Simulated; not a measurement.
# SiC (Moissanite 3C, F-43m): stress along the axis against strain, fitted and tested on a withheld row

System: SiC (Moissanite 3C, F-43m), 1 C and 1 Si in the cell. From the study “SiC (Moissanite 3C, F-43m): modes against uniaxial strain along [110]”.

Method: DFT LDA, scalar-relativistic, plane waves, PAW; PAW set soft_1. Settings shared by all rows: cutoff 420 eV. The PAW files were made for PBE; the program adapts parts of them to the functional of the run, but their partial waves stay those of PBE, an approximation that was not tested in this session. Only the zone centre was solved, so an instability at another wavevector cannot show here.

Stress is positive in compression; energies are extrapolated to zero smearing, and E0 is that at rest; the edges not held and the atoms are relaxed in each cell.

The table, with one value held back:

| strain (%) | stress along the axis (GPa) |
| --- | --- |
| -4 | 21.02 |
| -3 | ? |
| -2 | 9.97 |
| -1 | 4.86 |
| 0 | 0.00 |
| 1 | -4.61 |
| 2 | -8.97 |
| 3 | -13.10 |
| 4 | -17.00 |

**Question.** What stress along the axis should the row at strain = -3 % hold? Fit a suitable law to the other rows.

**Law.** Hooke's law makes the stress proportional to the strain at first, and higher-order elasticity bends the line, so a cubic is fitted; stress is positive in compression. In symbols, σ = c0 + c1 x + c2 x² + c3 x³, x in %, with stress along the axis in GPa.

**Fit.** Least squares on 8 rows gives c0 = -0.0012987, c1 = -4.7307, c2 = 0.12567 and c3 = -0.0013636.

| strain (%) | computed | fit | computed − fit |
| --- | --- | --- | --- |
| -4 | 21.02 | 21.019 | 0.001 |
| -2 | 9.97 | 9.974 | -0.004 |
| -1 | 4.86 | 4.856 | 0.004 |
| 0 | 0.00 | -0.001 | 0.001 |
| 1 | -4.61 | -4.608 | -0.002 |
| 2 | -8.97 | -8.971 | 0.001 |
| 3 | -13.10 | -13.099 | -0.001 |
| 4 | -17.00 | -17.001 | 0.001 |

The slope at zero strain gives a Young’s modulus of −100 c1 = 473 GPa along [110].

**Prediction.** At strain = -3 % the law predicts 15.359 GPa. The computed value is 15.36 GPa, within one unit of its last digit of the prediction. The row lies between fitted rows, so this is an interpolation. The miss is of the size of the rounding of the printed values.

Measured cost of this study's runs, whether or not they are used above (LDA, SiC, 2 atoms, cutoff 420 eV), all on 4 threads of Arm Neoverse V2, shared host:

| run | k-mesh | runs | wall time |
| --- | --- | --- | --- |
| cell relaxation | 10×10×10 | 1 | 1.7 s |
| cell relaxation | 12×12×12 | 9 | 1.7 to 9.9 s each |
| DFPT phonons | 12×12×12 | 9 | 7.3 to 9.1 s each |

[Hosts, paths, dates, database ids (printed as entryN), source tags and the programs' standing remarks are cut or masked in the printed files.]
